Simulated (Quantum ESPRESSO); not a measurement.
```xyz
2
Lattice="-2.796 0.000 2.796 0.000 2.796 2.796 -2.796 2.796 0.000" Properties=species:S:1:pos:R:3 pbc="T T T" subject="MgS (F-43m): modes at Γ and the response to a field" method="DFT LDA, scalar-relativistic, plane waves, GBRV ultrasoft pseudopotentials" program="Quantum ESPRESSO 7.5" settings_of_one_run="cutoff 55 Ry, 8×8×8 k-mesh, fixed occupations, response threshold 1.00e-18, field response on, q point (0, 0, 0)" notes="These are harmonic frequencies at zero temperature: anharmonic shifts and linewidths and thermal expansion are left out. The structure comes from a database and need not be the phase that is stable at ambient conditions." space_group_after_relaxation="F-43m" volume_per_atom="21.9 Å³" gap_on_the_k_mesh="3.37 eV" highest_optical_zone_centre_mode_no_lo_to_term="343.9 cm⁻¹" highest_mode_moved_by_the_lo_to_term="431.4 cm⁻¹" mean_high_frequency_dielectric_constant="4.21" largest_born_charge_in_size_third_of_the_trace="1.87 e" mean_static_dielectric_constant="6.63" imaginary_optical_modes_at_the_zone_centre_no_q_mesh_in_this_session="none"
Mg    0.000    0.000    0.000
S    -4.195    4.195    4.195
```

Measured cost of this study's runs, whether or not they are used above (LDA, MgS, 2 atoms), on shared hosts:

| program | run | k-mesh | cutoff | hardware | runs | wall time |
| --- | --- | --- | --- | --- | --- | --- |
| Quantum ESPRESSO's pw.x | SCF | 6×6×6 | 55 Ry | 4 MPI ranks of Arm Neoverse V1 | 1 | 4.5 s |
| Quantum ESPRESSO's pw.x | cell relaxation | 8×8×8 | 66 Ry | 4 MPI ranks of Arm Neoverse V1 | 1 | 49 s |
| Quantum ESPRESSO's pw.x | SCF | 8×8×8 | 55 Ry | 4 MPI ranks of Arm Neoverse V1 | 5 | 7.2 to 9.3 s each |
| Quantum ESPRESSO's ph.x | phonons by linear response | 8×8×8 | 55 Ry | 4 MPI ranks of Arm Neoverse V1 | 5 | 1.7 to 1.9 min each |
| Quantum ESPRESSO's dynmat.x | zone-centre modes, IR and Raman | 8×8×8 | 55 Ry | 1 thread of Arm Neoverse V1 | 2 | 0.45 to 0.46 s each |

Each time is that of one step. Some steps read the files of earlier runs, which need not all be listed here.

[Host names and launcher messages were left out of these logs when they were recorded.]

[Logs are printed without paths, hosts, clocks, repeated set-up lines and the standing remarks that a program may print on its own settings, such as how far it seeks lower states.]

[Hosts, paths, dates, database ids (printed as entryN), source tags and the programs' standing remarks are cut or masked in the printed files.]
